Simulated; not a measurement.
# Charge state 0 of In_i (6-fold void) in In2O3 (R-3c)

Aim: the structure, spin and electronic states of In_i (6-fold void) in In2O3 (R-3c) with charge 0. The model is a cell of 80 host atoms with 1 In put in.

Method: plane-wave PAW DFT, r2SCAN; relaxation and single points of a defect supercell.

## Step 1: Starting point

The cell holds 81 atoms: 33 In and 48 O. Cell: a = 11.607 Å, b = 11.607 Å, c = 11.607 Å, α = 56.7°, β = 56.7°, γ = 56.7°. It derives from In2O3 (space group R-3c). Nearest the centre at fractional (0.267, 0.221, 0.262): In81 at 0.00 Å, O8 at 2.10 Å, O7 at 2.10 Å, In1 at 2.10 Å, In3 at 2.10 Å, O6 at 2.31 Å, O10 at 2.31 Å, O9 at 2.50 Å.

Screening for the image-charge correction: ε∞ = (5.22, 5.22, 4.98), ε0 = (12.14, 12.14, 15.15), computed on the host (DFPT, PBEsol, on the r2SCAN cell), and a cell off the functional's own equilibrium shifts the ionic part.

The cell's shortest repeat is 11.0 Å.

The run is spin-polarised, with the moment locked to 1 μB.

## Step 2: Geometry, r2SCAN

Each atom starts 0.05 Å or so off its site in a random direction. Forces are taken at one point at (¼, ¼, ¼). The electron count is odd, so at least one spin is unpaired; this run locks the moment at 1 μB.

The input, q0_M1.relax/input.yaml:

```yaml
crystal:
  lattice:
    - [5.50869548, 3.18044685, 9.70899349]
    - [-5.50869548, 3.18044685, 9.70899349]
    - [0.0, -6.36089361, 9.70899352]
  atoms:
    - { symbol: In, position: [0.32146711, 0.32146711, 0.32146711] }
    - { symbol: In, position: [0.42853289, 0.42853289, 0.42853289] }
    - { symbol: In, position: [0.17853289, 0.17853289, 0.17853289] }
    - { symbol: In, position: [0.07146711, 0.07146711, 0.07146711] }
    - { symbol: O, position: [0.02329444, 0.375, 0.22670556] }
    - { symbol: O, position: [0.375, 0.22670556, 0.02329444] }
    - { symbol: O, position: [0.22670556, 0.02329444, 0.375] }
    - { symbol: O, position: [0.47670556, 0.125, 0.27329444] }
    - { symbol: O, position: [0.27329444, 0.47670556, 0.125] }
    - { symbol: O, position: [0.125, 0.27329444, 0.47670556] }
    - { symbol: In, position: [0.32146711, 0.32146711, 0.82146711] }
    - { symbol: In, position: [0.42853289, 0.42853289, 0.92853289] }
    - { symbol: In, position: [0.17853289, 0.17853289, 0.67853289] }
    - { symbol: In, position: [0.07146711, 0.07146711, 0.57146711] }
    - { symbol: O, position: [0.02329444, 0.375, 0.72670556] }
    - { symbol: O, position: [0.375, 0.22670556, 0.52329444] }
    - { symbol: O, position: [0.22670556, 0.02329444, 0.875] }
    - { symbol: O, position: [0.47670556, 0.125, 0.77329444] }
    - { symbol: O, position: [0.27329444, 0.47670556, 0.625] }
    - { symbol: O, position: [0.125, 0.27329444, 0.97670556] }
    - { symbol: In, position: [0.32146711, 0.82146711, 0.32146711] }
    - { symbol: In, position: [0.42853289, 0.92853289, 0.42853289] }
    - { symbol: In, position: [0.17853289, 0.67853289, 0.17853289] }
    - { symbol: In, position: [0.07146711, 0.57146711, 0.07146711] }
    - { symbol: O, position: [0.02329444, 0.875, 0.22670556] }
    - { symbol: O, position: [0.375, 0.72670556, 0.02329444] }
    - { symbol: O, position: [0.22670556, 0.52329444, 0.375] }
    - { symbol: O, position: [0.47670556, 0.625, 0.27329444] }
    - { symbol: O, position: [0.27329444, 0.97670556, 0.125] }
    - { symbol: O, position: [0.125, 0.77329444, 0.47670556] }
    - { symbol: In, position: [0.32146711, 0.82146711, 0.82146711] }
    - { symbol: In, position: [0.42853289, 0.92853289, 0.92853289] }
    - { symbol: In, position: [0.17853289, 0.67853289, 0.67853289] }
    - { symbol: In, position: [0.07146711, 0.57146711, 0.57146711] }
    - { symbol: O, position: [0.02329444, 0.875, 0.72670556] }
    - { symbol: O, position: [0.375, 0.72670556, 0.52329444] }
    - { symbol: O, position: [0.22670556, 0.52329444, 0.875] }
    - { symbol: O, position: [0.47670556, 0.625, 0.77329444] }
    - { symbol: O, position: [0.27329444, 0.97670556, 0.625] }
    - { symbol: O, position: [0.125, 0.77329444, 0.97670556] }
    - { symbol: In, position: [0.82146711, 0.32146711, 0.32146711] }
    - { symbol: In, position: [0.92853289, 0.42853289, 0.42853289] }
    - { symbol: In, position: [0.67853289, 0.17853289, 0.17853289] }
    - { symbol: In, position: [0.57146711, 0.07146711, 0.07146711] }
    - { symbol: O, position: [0.52329444, 0.375, 0.22670556] }
    - { symbol: O, position: [0.875, 0.22670556, 0.02329444] }
    - { symbol: O, position: [0.72670556, 0.02329444, 0.375] }
    - { symbol: O, position: [0.97670556, 0.125, 0.27329444] }
    - { symbol: O, position: [0.77329444, 0.47670556, 0.125] }
    - { symbol: O, position: [0.625, 0.27329444, 0.47670556] }
    - { symbol: In, position: [0.82146711, 0.32146711, 0.82146711] }
    - { symbol: In, position: [0.92853289, 0.42853289, 0.92853289] }
    - { symbol: In, position: [0.67853289, 0.17853289, 0.67853289] }
    - { symbol: In, position: [0.57146711, 0.07146711, 0.57146711] }
    - { symbol: O, position: [0.52329444, 0.375, 0.72670556] }
    - { symbol: O, position: [0.875, 0.22670556, 0.52329444] }
    - { symbol: O, position: [0.72670556, 0.02329444, 0.875] }
    - { symbol: O, position: [0.97670556, 0.125, 0.77329444] }
    - { symbol: O, position: [0.77329444, 0.47670556, 0.625] }
    - { symbol: O, position: [0.625, 0.27329444, 0.97670556] }
    - { symbol: In, position: [0.82146711, 0.82146711, 0.32146711] }
    - { symbol: In, position: [0.92853289, 0.92853289, 0.42853289] }
    - { symbol: In, position: [0.67853289, 0.67853289, 0.17853289] }
    - { symbol: In, position: [0.57146711, 0.57146711, 0.07146711] }
    - { symbol: O, position: [0.52329444, 0.875, 0.22670556] }
    - { symbol: O, position: [0.875, 0.72670556, 0.02329444] }
    - { symbol: O, position: [0.72670556, 0.52329444, 0.375] }
    - { symbol: O, position: [0.97670556, 0.625, 0.27329444] }
    - { symbol: O, position: [0.77329444, 0.97670556, 0.125] }
    - { symbol: O, position: [0.625, 0.77329444, 0.47670556] }
    - { symbol: In, position: [0.82146711, 0.82146711, 0.82146711] }
    - { symbol: In, position: [0.92853289, 0.92853289, 0.92853289] }
    - { symbol: In, position: [0.67853289, 0.67853289, 0.67853289] }
    - { symbol: In, position: [0.57146711, 0.57146711, 0.57146711] }
    - { symbol: O, position: [0.52329444, 0.875, 0.72670556] }
    - { symbol: O, position: [0.875, 0.72670556, 0.52329444] }
    - { symbol: O, position: [0.72670556, 0.52329444, 0.875] }
    - { symbol: O, position: [0.97670556, 0.625, 0.77329444] }
    - { symbol: O, position: [0.77329444, 0.97670556, 0.625] }
    - { symbol: O, position: [0.625, 0.77329444, 0.97670556] }
    - { symbol: In, position: [0.266581, 0.22134, 0.262079] }
  host:
    repeats: [2, 2, 2]
    atoms:
      - { symbol: In, position: [0.64293421, 0.64293421, 0.64293421] }
      - { symbol: In, position: [0.85706579, 0.85706579, 0.85706579] }
      # ... 8 more atoms of the perfect host
basis:
  ecutwfc: 500
  xc_grid: 2
hamiltonian:
  xc: r2scan
  pseudopotentials: { kind: paw, paw: { folder: soft_1 } }
kpoints:
  mp_grid: { grid: [1, 1, 1], shift: [0.25, 0.25, 0.25] }
magnetization:
  spin_polarized: true
  initial_magnetization: 1
  spin_locking: { lock_magnetization: hard }
scf:
  occupations: { method: fixed }
  max_iter: 80
output:
  forces: true
  charged_corrections:
    epsilon: [5.22, 5.22, 4.98]
    static_epsilon: [12.14, 12.14, 15.15]
    defect_position: [0.266581, 0.22134, 0.262079]
relax:
  f_tol: 0.02
  max_steps: 80
  random_displacement: { amplitude: 0.05, seed: 6782 }
checkpoint:
  write: "../q0_M1.relax.run"
  compress: false
  write_wavefunctions: true
  write_every: 100000
```

The run is started by

```
$ dft run input.yaml --threads 8 --pin off --max-ram 15073MiB --backend cpu --events-out ev --progress --plain --runs-dir out
```

Numbers of over 12 decimals in the logs are rounded to 6 here.

What it wrote:

```text
[... repeated set-up lines and file paths are left out, and long positions are rounded to six places ...]
Warning: This run holds its total moment fixed (magnetization.spin_locking.lock_magnetization: hard) and mixes its density by anderson or broyden (scf.mixing.algorithm, typed or taken by auto). [...]
Engine: dft, aarch64-unknown-linux-gnu
Pseudopotentials: kind: paw
Pseudopotential: In, paw, valence charge 13, recommended cutoff 500 eV (meta_gga), soft_1/In.paw
Pseudopotential: O, paw, valence charge 6, recommended cutoff 500 eV (meta_gga), soft_1/O.paw
Functional definition: r2SCAN
  parameter k0 = 0.174
  parameter k1 = 0.065
  parameter a1 = 4.9479
  exchange = r2scan_x(k0 = k0, k1 = k1, a1 = a1)
  correlation = r2scan_c
Crystal: 81 atoms, lattice volume = 1020.616 Å³
Basis set: ecut = 500 eV, 25859 PW (Γ), exchange–correlation on 180×180×180 points (8 copies of the dense FFT grid, shifted against one another)
Bands: 440, of which v1, the nominal top of the filled ones, is band 359 counted from 1 (358 counted from 0)
Symmetry: 1 space group operations
k-points: 1
Non-local potential: In, projectors of the file, l = 0: 2, l = 1: 2, l = 2: 2, l = 3: 1
Non-local potential: O, projectors of the file, l = 0: 2, l = 1: 2, l = 2: 1
PAW form: soft (Blöchl's): semilocal exchange-correlation on the pseudo side does not see the compensation charge
PAW frozen core: In, regenerated for the run's functional (the file was generated under x = pbe(κ = 0.804, μ = 0.219515), c = pbe(β = 0.066725))
PAW frozen core: O, regenerated for the run's functional (the file was generated under x = pbe(κ = 0.804, μ = 0.219515), c = pbe(β = 0.066725))
PAW one-centre angular grid: In, 590 points (default); XC on 160 Gauss nodes
PAW one-centre angular grid: O, 302 points (default); XC on 160 Gauss nodes
Initial density: superposition of atomic densities (chi_scale 0.1, normalization cell, long waves kept (reshape's long-wave potential 0.43 eV rms))
Starting moments: Σ|m| = 1 μB on 81 of 81 sites
Initial wavefunctions: pseudopotential atomic-orbital guess
Functional: x = r2scan, c = r2scan; τ floored in thin density (d = 2e-4 eV/Å³)
SCF iter   1: F=—  HF=-212497.296641 eV  |F-HF|=—  |Δ(HF+E_count)|=         —  Δρ=3.69e-2 (↑3.62e-2 ↓3.69e-2)  dr2=4.42e1  dr2_τ=9.62e-1  dr2_m=2.32e-2  M=1.000 μB ∫|m|=1.008 μB  β_m=1.20  ethr=3.10e-3  ⟨swp⟩=5.0  Hψ=3318  notcnv=0  defer=154
preconditioner: auto → Resta (q_TF=auto, 2.572 Å⁻¹)  ε∞=4.0  [insulator: Δε(μ)=0.495 eV  Ē_g=17.930 eV  n_scr=294 (ndim 8)  ℏωp=31.1 eV  f_vac=0.000  ε∞_Penn≈4.0]
spin=Collinear: Resta preconditioning applied to the charge; magnetization (m = ρ↑ − ρ↓) channel mixes plain (no charge-response kernel on spin).
SCF iter   2: F=—  HF=-212493.754013 eV  |F-HF|=—  |Δ(HF+E_count)|=    3.54e0  Δρ=2.56e-2 (↑2.56e-2 ↓2.56e-2)  dr2=2.04e1  dr2_τ=1.11e-1  dr2_m=2.24e-3  M=1.000 μB ∫|m|=1.055 μB  β_m=1.20  ethr=3.10e-3  ⟨swp⟩=2.0  Hψ=964  notcnv=0  defer=157  κ⁻¹=1.0e0(r=1)
SCF iter   3: F=—  HF=-212491.526747 eV  |F-HF|=—  |Δ(HF+E_count)|=    2.23e0  Δρ=9.12e-3 (↑8.96e-3 ↓9.12e-3)  dr2=2.08e0  dr2_τ=2.96e-2  dr2_m=4.55e-3  M=1.000 μB ∫|m|=1.125 μB  β_m=1.20  ethr=2.85e-3  ⟨swp⟩=3.0  Hψ=1357  notcnv=0  defer=159  κ⁻¹=6.9e-2(r=2)
SCF iter   4: F=—  HF=-212491.366058 eV  |F-HF|=—  |Δ(HF+E_count)|=   1.61e-1  Δρ=4.45e-3 (↑4.45e-3 ↓4.43e-3)  dr2=4.68e-1  dr2_τ=9.69e-3  dr2_m=5.89e-4  M=1.000 μB ∫|m|=1.126 μB  β_m=1.20  ethr=2.91e-4  ⟨swp⟩=3.0  Hψ=1673  notcnv=0  defer=159  κ⁻¹=9.1e-3(r=3)
SCF iter   5: F=—  HF=-212491.431051 eV  |F-HF|=—  |Δ(HF+E_count)|=   6.50e-2  Δρ=1.50e-3 (↑1.50e-3 ↓1.39e-3)  dr2=6.35e-2  dr2_τ=8.37e-4  dr2_m=6.96e-4  M=1.000 μB ∫|m|=1.119 μB  β_m=1.20  ethr=6.52e-5  ⟨swp⟩=2.5  Hψ=1350  notcnv=0  defer=159  κ⁻¹=1.2e-3(r=4)
SCF iter   6: F=—  HF=-212491.457512 eV  |F-HF|=—  |Δ(HF+E_count)|=   2.65e-2  Δρ=7.94e-4 (↑7.27e-4 ↓7.94e-4)  dr2=1.59e-2  dr2_τ=1.89e-4  dr2_m=2.16e-4  M=1.000 μB ∫|m|=1.126 μB  β_m=1.20  ethr=8.86e-6  ⟨swp⟩=2.0  Hψ=1021  notcnv=0  defer=159  κ⁻¹=5.6e-4(r=5)
SCF iter   7: F=—  HF=-212491.461788 eV  |F-HF|=—  |Δ(HF+E_count)|=   4.28e-3  Δρ=3.95e-4 (↑3.95e-4 ↓3.82e-4)  dr2=4.01e-3  dr2_τ=5.45e-5  dr2_m=2.37e-5  M=1.000 μB ∫|m|=1.125 μB  β_m=1.20  ethr=2.21e-6  ⟨swp⟩=2.0  Hψ=1018  notcnv=0  defer=159  κ⁻¹=9.0e-5(r=6)
SCF iter   8: F=—  HF=-212491.462957 eV  |F-HF|=—  |Δ(HF+E_count)|=   1.17e-3  Δρ=1.37e-4 (↑1.37e-4 ↓1.37e-4)  dr2=6.80e-4  dr2_τ=8.99e-6  dr2_m=3.21e-6  M=1.000 μB ∫|m|=1.124 μB  β_m=1.20  ethr=5.59e-7  ⟨swp⟩=2.0  Hψ=1500  notcnv=0  defer=154  κ⁻¹=1.8e-5(r=7)
SCF iter   9: F=—  HF=-212491.463113 eV  |F-HF|=—  |Δ(HF+E_count)|=   1.56e-4  Δρ=6.04e-5 (↑5.81e-5 ↓6.04e-5)  dr2=1.17e-4  dr2_τ=1.67e-6  dr2_m=6.18e-7  M=1.000 μB ∫|m|=1.124 μB  β_m=1.20  ethr=9.49e-8  ⟨swp⟩=2.0  Hψ=1345  notcnv=0  defer=159  κ⁻¹=3.4e-6(r=8)
SCF iter  10: F=—  HF=-212491.463214 eV  |F-HF|=—  |Δ(HF+E_count)|=   1.01e-4  Δρ=2.82e-5 (↑2.82e-5 ↓2.76e-5)  dr2=1.91e-5  dr2_τ=4.78e-7  dr2_m=2.40e-7  M=1.000 μB ∫|m|=1.124 μB  β_m=1.20  ethr=1.64e-8  ⟨swp⟩=2.0  Hψ=1435  notcnv=0  defer=159  κ⁻¹=7.8e-7(r=8)
SCF iter  11: F=-212491.463211 eV  HF=-212491.463213 eV  |F-HF|=2.67e-6  |Δ(HF+E_count)|=   8.01e-8  Δρ=1.50e-5 (↑1.50e-5 ↓1.50e-5)  dr2=5.88e-6  dr2_τ=1.31e-7  dr2_m=1.75e-8  M=1.000 μB ∫|m|=1.124 μB  ethr=1.39e-9  ⟨swp⟩=4.0  Hψ=2324  notcnv=0
SCF 1 converged in 11 iterations: F = -212491.463211 eV  dr2 = 5.88e-6
  greatest PAW one-centre occupation: 0.990 electrons in one spin orbital (limit 2), on the In atom at site 80 (counted from 0), in its partial waves of l = 2
relax step   1: F+E_penalty+E_count = -212491.46321079 eV  Δ(F+E_penalty+E_count) = +0.000e0 eV  max|allowed force component| = 1.838e1 eV/Å  Δτ_max = 0.0000 Å  (11 SCF iters, dr2 threshold 1.00e-5 eV, accepted)
[...]
relax step   2: F+E_penalty+E_count = -212497.21298444 eV  Δ(F+E_penalty+E_count) = -5.750e0 eV  max|allowed force component| = 7.756e0 eV/Å  Δτ_max = 0.1950 Å  (7 SCF iters, dr2 threshold 1.00e-4 eV, accepted)
relax step   3: F+E_penalty+E_count = -212500.33413507 eV  Δ(F+E_penalty+E_count) = -3.121e0 eV  max|allowed force component| = 2.775e0 eV/Å  Δτ_max = 0.1985 Å  (9 SCF iters, dr2 threshold 1.00e-4 eV, accepted)
relax step   4: F+E_penalty+E_count = -212501.40940718 eV  Δ(F+E_penalty+E_count) = -1.075e0 eV  max|allowed force component| = 8.573e-1 eV/Å  Δτ_max = 0.2000 Å  (10 SCF iters, dr2 threshold 1.00e-4 eV, accepted)
relax step   5: F+E_penalty+E_count = -212501.51388739 eV  Δ(F+E_penalty+E_count) = -1.045e-1 eV  max|allowed force component| = 6.191e-2 eV/Å  Δτ_max = 0.0635 Å  (7 SCF iters, dr2 threshold 7.02e-5 eV, accepted)
[...]
relax step   6: F+E_penalty+E_count = -212501.51693769 eV  Δ(F+E_penalty+E_count) = -3.050e-3 eV  max|allowed force component| = 1.564e-2 eV/Å  Δτ_max = 0.0085 Å  (9 SCF iters, accepted)
NSCF: frozen V_eff on 1 k-points
the band table was solved once a step of the walk had ended and its energy, with any forces and stress, was formed, with the checks that follow a solve (3398 applications of the Hamiltonian). They found nothing against the state; [...]
iter 1 solved again at ethr=1.34e-12 eV; its pass at ethr=3.10e-3 eV (dr2=9.58e-9 eV) is discarded
SCF iter   1: F=—  HF=-212501.516938 eV  |F-HF|=—  |Δ(HF+E_count)|=         —  Δρ=5.31e-7 (↑5.31e-7 ↓5.26e-7)  dr2=9.69e-9  dr2_τ=1.02e-10  dr2_m=5.32e-11  M=1.000 μB ∫|m|=1.072 μB  β_m=1.20  ethr=1.34e-12  ⟨swp⟩=2.0  Hψ=3149  notcnv=0
SCF iter   2: F=-212501.516938 eV  HF=-212501.516938 eV  |F-HF|=6.26e-9  |Δ(HF+E_count)|=   4.80e-9  Δρ=3.79e-7 (↑3.79e-7 ↓3.78e-7)  dr2=4.97e-9  dr2_τ=4.63e-11  dr2_m=2.12e-12  M=1.000 μB ∫|m|=1.072 μB  ethr=1.34e-12  ⟨swp⟩=2.0  Hψ=1605  notcnv=0
SCF 7 converged in 2 iterations: F = -212501.516938 eV  dr2 = 4.97e-9
NSCF: frozen V_eff on 1 k-points
the band table was solved once a step of the walk had ended and its energy, with any forces and stress, was formed, with the checks that follow a solve (2409 applications of the Hamiltonian). They found nothing against the state; [...]
SCF converged after 2 iterations
Stability not checked: this state was not tested for a lower state beside it, because the mixer in use, unlike msr1, does not test its closes by its own steps (another_mixer; see scf.mixing.algorithm and scf.lower_state_search)
Magnetization: 1.0000 μB (359.0000 up, 358.0000 down)
Absolute magnetization: 1.0594 μB (∫|ρ↑−ρ↓|, with the PAW one-centre terms)
Spin contamination: 0.0002 ħ² per cell (⟨S²⟩ above its minimum at these occupations)
Per-site moments (μB) at R_I (Å): [(0.00364957, 0.864014), (0.00525857, 0.857728), (0.00367558, 0.863953), [... 78 left out ...]
Free energy (F): -212501.516938 eV
Harris-Foulkes:  -212501.516938 eV  (|F-HF|=6.26e-9)
Internal energy: -212501.516938 eV  (E = F + TS)
E sigma→0 (E₀):  -212501.516938 eV
Fermi energy:    12.707391 (↑ 12.707391, ↓ 10.914942) eV
--- Per-component energies (eV) ---
  E_band       = 0.937925
  E_kinetic    = 15456.531033
  E_local      = -45465.592469  (includes V_loc(G=0)·N_el)
  E_nonlocal   = 13387.108840
  E_hartree    = 17963.340871
  E_xc         = -7715.129315
  E_vxc        = -7970.162237  (∫ρ·V_xc dr)
  E_paw        = -147840.764969  (= ΣΔE_a)
  E_vpaw       = -11846.935684  (= ΣTr[D̂ρ^β])
  E_aug_tail   = 0.009158  (compensation charges beyond the density's cutoff)
  E_vtau       = 513.298271  (kinetic-family band-sum trace: ∫τ·v_τ [+ j·A + Jᵃ·Aᵃ] dr)
  E_ewald      = -58317.350049
  E_core_change = 30.329962  (= ΣΔE_core)
  E_smearing   = -0.000000  (= −TS)
  E_closure    = -0.000000  (closes the sum)
  Σ components = -212501.516938   (vs F -212501.516938, Δ=0.00e0)
--- Forces (eV/Å), atoms counted from 1 ---
  atom   1  In     0.00164837    -0.00049491     0.01564519
  atom   2  In     0.00052719    -0.00053251    -0.00331657
  atom   3  In     0.00040970    -0.00158239    -0.01330927
  [... 1 atom left out ...]
  atom   5  O      0.00178557     0.00318994     0.00301755
  atom   6  O     -0.00049564    -0.00568760     0.00357667
  atom   7  O     -0.00299570     0.00106690     0.00498804
  atom   8  O      0.00046070    -0.00141854    -0.00749048
  atom   9  O      0.00321967     0.00067882    -0.00559399
  atom  10  O     -0.00095762     0.00228210    -0.00682864
  [... 11 atoms left out ...]
  atom  22  In    -0.00169607     0.00090679     0.00059593
  [... 58 atoms left out ...]
  atom  81  In     0.00051675    -0.00027237     0.00645065
  max |Σ_I F_I| component: 3.51e-4 eV/Å
--- Band table (eV) ---
  k-point 0 ↑: bands = ["-9.8071", "-9.5094", "-9.4029", "-9.3382", [... 432 left out ...] "20.1346", "20.1357", "20.2703", "20.2704"]
  k-point 0 ↓: bands = ["-9.7849", "-9.4877", "-9.3843", "-9.3166", [... 432 left out ...] "20.1636", "20.1647", "20.2996", "20.2997"]
--- Relaxed structure (6 steps of the walk, 6 accepted, 0 SCFs on fresh bases) ---
  F+E_penalty+E_count = -212501.51693769 eV   max|allowed force component| = 1.564e-2 eV/Å
  atoms:
    - { symbol: In, position: [0.341086, 0.341061, 0.341147] }
    - { symbol: In, position: [0.440065, 0.439924, 0.440046] }
    - { symbol: In, position: [0.158653, 0.158554, 0.158657] }
    [... 1 atom left out ...]
    - { symbol: O, position: [0.040523, 0.363260, 0.217171] }
    - { symbol: O, position: [0.363414, 0.217039, 0.040493] }
    - { symbol: O, position: [0.217130, 0.040409, 0.363379] }
    - { symbol: O, position: [0.459228, 0.136374, 0.282680] }
    - { symbol: O, position: [0.282627, 0.459141, 0.136466] }
    - { symbol: O, position: [0.136461, 0.282545, 0.459258] }
    [... 11 atoms left out ...]
    - { symbol: In, position: [0.435115, 0.922688, 0.431651] }
    [... 58 atoms left out ...]
    - { symbol: In, position: [0.249907, 0.249751, 0.249887] }
```

Wall time 4.9 min (8 threads of Arm Neoverse V2, shared host); peak memory 6.8 GiB.

The steps of the relaxation:

```csv
step,energy less that of the first step (eV),largest force component (eV/Å)
1,0.0000,18.3825
2,-5.7498,7.7557
3,-8.8709,2.7746
4,-9.9462,0.8573
5,-10.0507,0.0619
6,-10.0537,0.0156
```

The atoms that moved most (Å, from the sites as typed, ahead of the random displacement, the mean shift of all atoms taken out):

```
atom      dx      dy      dz  length
 In3   0.003  -0.001  -0.576   0.576
 In1   0.003  -0.001   0.576   0.576
 In4   0.003  -0.002  -0.339   0.339
 In2   0.003  -0.001   0.338   0.338
 O29   0.066  -0.111  -0.239   0.272
 O45   0.129  -0.001   0.239   0.272
In81  -0.246   0.114  -0.001   0.271
 O20   0.066   0.108  -0.239   0.271
```

The largest force component ends at 0.0156 eV/Å, within the tolerance of 0.02 eV/Å. The energy fell by 10.05 eV, counted from the randomly displaced start.

Neighbours of In81 at the end:

| atom | distance (Å) |
| --- | --- |
| O7 | 2.175 |
| O8 | 2.175 |
| O5 | 2.175 |
| O6 | 2.175 |
| O9 | 2.175 |
| O10 | 2.176 |
| In3 | 2.657 |
| In1 | 2.658 |

[end of part 1 of 2]

[Logs are printed without paths, hosts, clocks, repeated set-up lines and the standing remarks that a program may print on its own settings, such as how far it seeks lower states.]

[Hosts, paths, dates, database ids (printed as entryN), source tags and the programs' standing remarks are cut or masked in the printed files.]

[A defect's name tells the site on which it was built; relaxed atoms can leave that site.]

[For some hosts the program warned that the k-mesh of the response run may be too coarse for force constants and the static dielectric constant; such warnings are not shown here.]
